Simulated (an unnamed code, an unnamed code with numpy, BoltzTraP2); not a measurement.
# MgS: polar coupling, polarons and model mobilities

Aim: how strongly do carriers in MgS couple to the lattice, and what mobility can be expected? The cell was relaxed beforehand at this level; its volume lies 0.8 % under that of the starting entry.

Calculated with the unnamed code; DFT PBEsol, scalar-relativistic, plane waves, PAW.

Most raw output is cut from this account.

## (1) Set-up

The structure is cubic, space group F-43m (No. 216). The conventional cell has a = 5.652 Å, b = 5.652 Å, c = 5.652 Å, α = 90.00°, β = 90.00°, γ = 90.00°. Nearest to Mg lie 4 S at 2.45 Å. Nearest to S lie 4 Mg at 2.45 Å. Farther neighbours and most contacts between anions are not listed.

Coordinates:

```cif
data_structure
_symmetry_space_group_name_H-M 'P 1'
_symmetry_Int_Tables_number 1
_cell_length_a 3.9964
_cell_length_b 3.9964
_cell_length_c 3.9964
_cell_angle_alpha 60.000
_cell_angle_beta 60.000
_cell_angle_gamma 60.000
_cell_volume 45.13
loop_
_atom_site_label
_atom_site_type_symbol
_atom_site_fract_x
_atom_site_fract_y
_atom_site_fract_z
_atom_site_occupancy
Mg1 Mg 0.00000 0.00000 0.00000 1
S2 S 0.25000 0.25000 0.25000 1
```

## (2) Tight relaxation

The runs that follow take small differences, which need a base closer to rest than an ordinary relaxation gives.

input.yaml reads:

```yaml
crystal:
  lattice:
    - [0.0, 2.825892051, 2.825892051]
    - [2.825892051, 0.0, 2.825892051]
    - [2.825892051, 2.825892051, 0.0]
  atoms:
    - { symbol: Mg, position: [0.0, 0.0, 0.0] }
    - { symbol: S, position: [0.25, 0.25, 0.25] }
kpoints:
  mp_grid: { grid: [8, 8, 8] }
hamiltonian:
  xc: pbesol
scf:
  occupations: { method: fixed }
output:
  forces: true
  stress: true
  eigenvalues: true
relax:
  adjacent_minimum: "off"
  f_tol: 0.001
  max_steps: 60
  cell: { stress_tol: 0.01 }
```

The run is started by

```
> dft run input.yaml --threads 2 --pin off --max-ram 5120MiB --backend cpu --events-out ev --progress --plain --runs-dir out
```

Run time: 2.1 s. Hardware: 2 threads of Arm Neoverse V1, shared host; peak memory 0.29 GiB.

Little changed from the start: no atom moved by 0.005 Å and no cell edge by 0.1 %.

Numbers from this step:

```yaml
free_energy: -2799.7620 eV
pressure: 0.001421 GPa
energy_per_atom: -1399.8810 eV
volume_per_atom: 22.57 Å³
vbm_k: 0, 0, 0
cbm_k: 0, 0, 0
gap_on_the_ground_state_mesh: 3.320 eV
direct_gap_on_the_ground_state_mesh: 3.320 eV
```

## (3) Curvature at the band edges

Central differences along 13 directions give the curvature at each extremum. Two step lengths are used, which the caption names.

input.yaml, the sections that differ from step 2:

```yaml
scf:
  occupations: { method: gaussian, width: 0.01 }
  n_extra_bands: 8
output:
  eigenvalues: true
  eigenstates:
    kpoints:
      - [0.0, 0.0, 0.0]
      - [0.0, 0.003598038, 0.003598038]
      - [0.003598038, 0.0, 0.003598038]
      - [0.003598038, 0.003598038, 0.0]
      - [0.002544197, 0.002544197, 0.005088393]
      - [-0.002544197, 0.002544197, 0.0]
      - [0.002544197, 0.005088393, 0.002544197]
      - [-0.002544197, 0.0, 0.002544197]
      [... 151 more points cut here ...]
checkpoint:
  read: start.run
  write: ck
  compress: false
  write_wavefunctions: false
  write_every: 100000
# crystal, kpoints, hamiltonian: as in step 2
# relax: removed
```

Wall time 4.5 s (2 threads); peak memory 0.3 GiB; 8.8 s of CPU time.

Numbers from this step:

| Property | Result |
| --- | --- |
| gap | 3.320 eV |
| least direct gap at the extrema | 3.320 eV |

Principal masses from central differences at 0.008 and 0.03 1/Å; none where several bands meet, where no mass tensor could be fitted or where the gap at the point is too small for a parabola. Band extrema:

```csv
band,point,k1,k2,k3,valleys in the zone,degeneracy,E - E_VBM (eV),direct gap there (eV),m1 (m_e),m2 (m_e),m3 (m_e),DOS mass of one valley (m_e),conductivity mass (m_e),non-parabolicity (1/eV)
conduction,Γ,0,0,0,1,1,3.32,3.32,0.249,0.249,0.249,0.249,0.249,-
conduction,X,0,-0.5,-0.5,3,1,3.705,4.756,0.381,0.381,0.601,0.444,0.434,-
valence,Γ,0,0,0,1,3,0,3.32,-,-,-,-,-,-
```

The refined gap is 3.320 eV, within a few meV of the value on the ground-state mesh. The valence top is threefold here, which spin–orbit coupling would split.

## (4) Deformation potentials

Levels of different cells share no zero. Differences between bands need none; single edges are taken against the potential at the nuclei and a deep semicore band.

This step: DFT PBEsol, scalar-relativistic, plane waves, PAW (unnamed code with numpy post-processing).

This step gave:

- bulk modulus: 57.8 GPa
- conduction volume potential: -1.83 eV, from the deepest semicore band
- valence volume potential: 3.011 eV, from the deepest semicore band
- C11: 70.6 GPa
- C12: 51.3 GPa
- C44: 28 GPa
- shear deformation potential b: -0.873 eV (Bir-Pikus, valence band at Γ)
- shear deformation potential d: -3.441 eV (Bir-Pikus, valence band at Γ)
- Ξu of the X valleys: 2.259 eV, Herring-Vogt Xi_u of that conduction valley
- volume deformation potential of the gap: -4.841 eV, dE_gap/dlnV
- pressure coefficient of the gap: 83.8 meV/GPa

Central differences at +-0.005; hydro per unit volume strain; trig: xy = yz = xz; mean over a degenerate set; potential at the nuclei: smooth potential under a Gaussian of 0.2 Å, mean over atoms; neither reference gives absolute potentials. Deformation, by row:

```csv
strain,band,point,kx (Å⁻¹),ky (Å⁻¹),kz (Å⁻¹),"dE/d(strain), from the electrostatic potential at the nuclei (eV)",the same from the deepest semicore band (eV),lowest branch less the mean (eV),highest branch less the mean (eV)
hydro,conduction,Γ,0,0,0,-3.371,-1.83,-,-
hydro,conduction,X,-1.112,0,0,2.342,3.883,-,-
hydro,valence,Γ,0,0,0,1.47,3.011,0,0
zz,conduction,Γ,0,0,0,-3.374,-1.823,-,-
zz,conduction,X,-1.112,0,0,1.585,3.137,-,-
zz,conduction,X,0,0,-1.112,3.844,5.395,-,-
zz,valence,Γ,0,0,0,1.469,3.021,-1.747,0.873
trig,conduction,Γ,0,0,0,-0.02,-0.018,-,-
trig,conduction,X,-1.112,0,0,0,0.001,-,-
trig,valence,Γ,0,0,0,0.002,0.003,-11.92,5.96
```

One per cent more volume, by uniform scaling, moves the gap of 3.32 eV by -48 meV.

## (5) Linear response at Γ

The response to fields and displacements at Γ gives ε∞, the Born charges and the optical modes.

This step: DFT PBEsol, scalar-relativistic, plane waves, PAW (unnamed code).

input.yaml, the sections that differ from step 3:

```yaml
scf:
  occupations: { method: fixed }
output:
  eigenvalues: true
phonons:
  method: dfpt
  dielectric: true
  rigid_motions: translations
# crystal, kpoints, hamiltonian: as in step 3
# checkpoint: removed
```

Run time: 22 s. Hardware: 2 threads; peak memory 0.46 GiB.

This step gave:

```yaml
gamma_frequencies: 0, 0, 0, 332.4, 332.4, 332.4 cm⁻¹ (negative: imaginary), no LO-TO term
point_group: -43m
```

ε∞:

```
4.14 0.00 0.00
0.00 4.14 0.00
0.00 0.00 4.14
```

ε₀ (ions relaxed, fixed cell):

```
6.69 0.00 0.00
0.00 6.69 0.00
0.00 0.00 6.69
```

Born charge (rows field, columns displacement) (e), principal values of the symmetric part by kind of site:

```csv
atom,atoms with these values,low,middle,high,mean
Mg1,1,1.89,1.89,1.89,1.89
S2,1,-1.89,-1.89,-1.89,-1.89
```

In full for Mg1:

```
1.89 0.00 0.00
0.00 1.89 0.00
0.00 0.00 1.89
```

Transverse modes. Lines of the infrared spectrum (strongest = 100):

```csv
position (cm⁻¹),label,"IR intensity ((D/A)^2/amu), degenerate modes summed, relative"
332,T2,100
```

No LO-TO term; unit eigenvectors of the mass-weighted matrix. The modes at Γ (shares of kinetic energy by element, %):

```csv
mode,frequency (cm⁻¹),symmetry,Mg %,S %
1,0.0,T2,43,57
2,0.0,T2,43,57
3,0.0,T2,43,57
4,332.3,T2,57,43
5,332.3,T2,57,43
6,332.3,T2,57,43
```

Displacements in mode 4 (332.3 cm⁻¹), the largest set to 1:
```
Mg1  0.00  0.00  1.00
S2   0.00  0.00 -0.76
```

The ions raise the dielectric constant from 4.14 to 6.69, as means over the axes. At Γ itself the modes leave out the LO-TO term; with it the longitudinal polar modes lie above their transverse partners.

## (6) Models fed with these numbers

The masses and dielectric data now enter closed formulas: Feynman's polaron for polar coupling, and, with the potentials and the stiffness, relaxation times for acoustic, polar and impurity scattering.

This step: DFT PBEsol, scalar-relativistic, plane waves, PAW (unnamed code with numpy post-processing).

Numbers from this step:

- electron hydrogenic level: 75.9 meV, effective-mass donor or acceptor, conductivity mass and static constant
- electron bohr radius: 14.2 Å
- Fröhlich estimate of the gap shift: -170.7 meV, zero-point, weak-coupling estimate

Parabolic valleys; elastic rates added, polar scattering with in-scattering (Rode's ladder). Electrons at 300 K, model:

```csv
n = N_ionised (cm^-3),mobility (cm²/Vs),|S| (uV/K),conductivity (S/cm),power factor (uW/cm K²)
1.00e15,367,857,0.0588,0.0432
1.00e16,347,662,0.556,0.243
1.00e17,275,473,4.41,0.989
1.00e18,173,295,27.8,2.42
1.00e19,120,136,192,3.54
1.00e20,98,42,1570,2.72
```

Parabolic valleys; elastic rates added, polar scattering with in-scattering (Rode's ladder). Holes at 300 K, model:

```csv
n = N_ionised (cm^-3),mobility (cm²/Vs),|S| (uV/K),conductivity (S/cm),power factor (uW/cm K²)
1.00e15,14.9,1270,0.00238,0.00384
1.00e16,14.8,1072,0.0236,0.0272
1.00e17,14.2,876,0.227,0.174
1.00e18,11.9,686,1.9,0.895
1.00e19,8.12,503,13,3.3
1.00e20,6.9,304,111,10.2
```

Isotropic Froehlich model, one effective LO mode; binding, v, w, mass and radius near 0 K, while the mobility takes v and w at 300 K. Polarons, by row:

```csv
carrier,Froehlich alpha,alpha hw (meV),Feynman binding energy (meV),v,w,model mass v²/w² (band masses),radius (Å),Hellwarth mobility at 300 K (cm²/Vs)
electron,0.739,38.7,39.2,3.03,2.85,1.13,50.7,193
hole,2.52,132,138,3.29,2.59,1.62,7.74,6.4
```

300 K, model. Table of mobility by carriers; values in cm²/Vs:

```csv
carriers (cm^-3),"electron, mobility","hole, mobility"
1.0e15,367,14.9
1.0e16,347,14.8
1.0e17,275,14.2
1.0e18,173,11.9
1.0e19,120,8.12
1.0e20,98,6.9
```

Models at n = N_ionised = 1e16 cm^-3; no intervalley or optical deformation scattering. Electron mobility against temperature; values in cm²/Vs:

```csv
temperature (K),Hellwarth polaron,acoustic,polar optical,impurity,total
100,4980,2.6e5,30600,6610,4530
150,925,1.4e5,3810,10300,2200
200,417,92300,1240,14200,990
300,193,50300,374,22900,347
400,132,32700,202,32500,195
500,105,23400,141,42700,138
700,79.2,14100,96,65100,94.7
```

Models at n = N_ionised = 1e16 cm^-3; no intervalley or optical deformation scattering. Table of hole mobility by temperature; values in cm²/Vs:

```csv
temperature (K),Hellwarth polaron,acoustic,polar optical,impurity,total
100,165,415,1550,2490,234
150,30.4,226,192,4100,90.6
200,13.6,147,62.7,5870,40.7
300,6.4,79.9,18.8,9820,14.8
400,4.49,51.9,10.2,14200,8.37
500,3.65,37.1,7.11,19000,5.9
700,2.88,22.4,4.83,29500,3.9
```

Formulas: α = (e²/4πε₀ħ)(1/ε∞ − 1/ε₀)√(m/2ħω) with the density-of-states mass of one valley; Feynman's variational v and w at temperature (Ōsaka), with Hellwarth's mobility on the conductivity mass; acoustic rate ∝ D² kT g(E)/C; Brooks–Herring impurities; elastic rates added at each energy, and the polar term solved with its in-scattering on Rode's ladder of energies E ± ħω; hydrogenic level 13.6 eV · m/ε₀² on the conductivity mass. The relaxation-time rows were computed again from the same inputs, since a first pass had left out the in-scattering and read low.

The models took:

| Property | Result |
| --- | --- |
| masses from | DFT PBEsol, scalar-relativistic, plane waves, PAW  |
| coupling from | DFT PBEsol, scalar-relativistic, plane waves, PAW  |
| high-frequency dielectric tensor | 4.144  |
| static dielectric tensor | 6.688  |
| LO energy | 52.35 meV, effective (Hellwarth-Biaggio B) |
| longitudinal modulus | 85.3 GPa |
| potential reference | deepest semicore band  |
| electron DOS mass | 0.249 m_e, one valley and band |
| electron conductivity mass | 0.249 m_e |
| electron valleys or bands | 1  |
| electron deformation potential | 1.83 eV (0.5 at least) |
| hole DOS mass | 2.91 m_e, one valley and band |
| hole conductivity mass | 1.45 m_e |
| hole valleys or bands | 3  |
| hole deformation potential | 3.01 eV (0.5 at least) |

## (7) What came out

- electron polaron: α = 0.739, binding 39.2 meV, Hellwarth mobility (polar modes) 193 cm²/Vs at 300 K
- hole polaron: α = 2.52, binding 138 meV, Hellwarth mobility (polar modes) 6.4 cm²/Vs at 300 K
- electron mobility, model, 300 K, 1e17 cm⁻³: 275 cm²/Vs
- hole mobility, model, 300 K, 1e17 cm⁻³: 14.2 cm²/Vs
- electron hydrogenic level: 75.9 meV, effective-mass donor or acceptor, conductivity mass and static constant
- electron bohr radius: 14.2 Å
- Fröhlich estimate of the gap shift: -170.7 meV, zero-point, weak-coupling estimate

The relaxation-time mobilities include in-scattering, computed again from the inputs after a first pass without it. The electron couples weakly to the polar modes (α under 1), and a band picture holds. The hole couples with intermediate strength, and forms a large polaron of raised mass. The continuum model cannot tell whether a carrier traps itself on a few atoms, as holes do in many halides and oxides. Two models stand side by side: the polaron model dresses the carrier and counts polar modes alone, while the relaxation-time model keeps the bare mass and adds acoustic and impurity scattering, so their mobilities need not agree. Hellwarth's formula also reads low where kT is well under the phonon energy, by about 3kT/2ħω. For electrons at 300 K and 1e16 cm⁻³ the polar optical scattering limits the model's mobility. For holes at 300 K and 1e16 cm⁻³ the polar optical scattering limits the model's mobility. These are closed-form models on parabolic, isotropic bands, good for trends. They leave out intervalley, optical deformation and piezoelectric scattering, so where polar coupling is weak the mobilities can be several times too high, for holes up to ten times. Semilocal functionals usually give gaps that are too small, and light masses that are too light along with them. Without spin–orbit coupling the valence top is threefold; the coupling would split off one band and change the heavy-hole masses.

[Launcher and loader lines and one remark on files are left out of these logs.]

[Logs are printed without paths, hosts, clocks, repeated set-up lines and the standing remarks that a program may print on its own settings, such as how far it seeks lower states.]

[Hosts, paths, dates, database ids (printed as entryN), source tags and the programs' standing remarks are cut or masked in the printed files.]
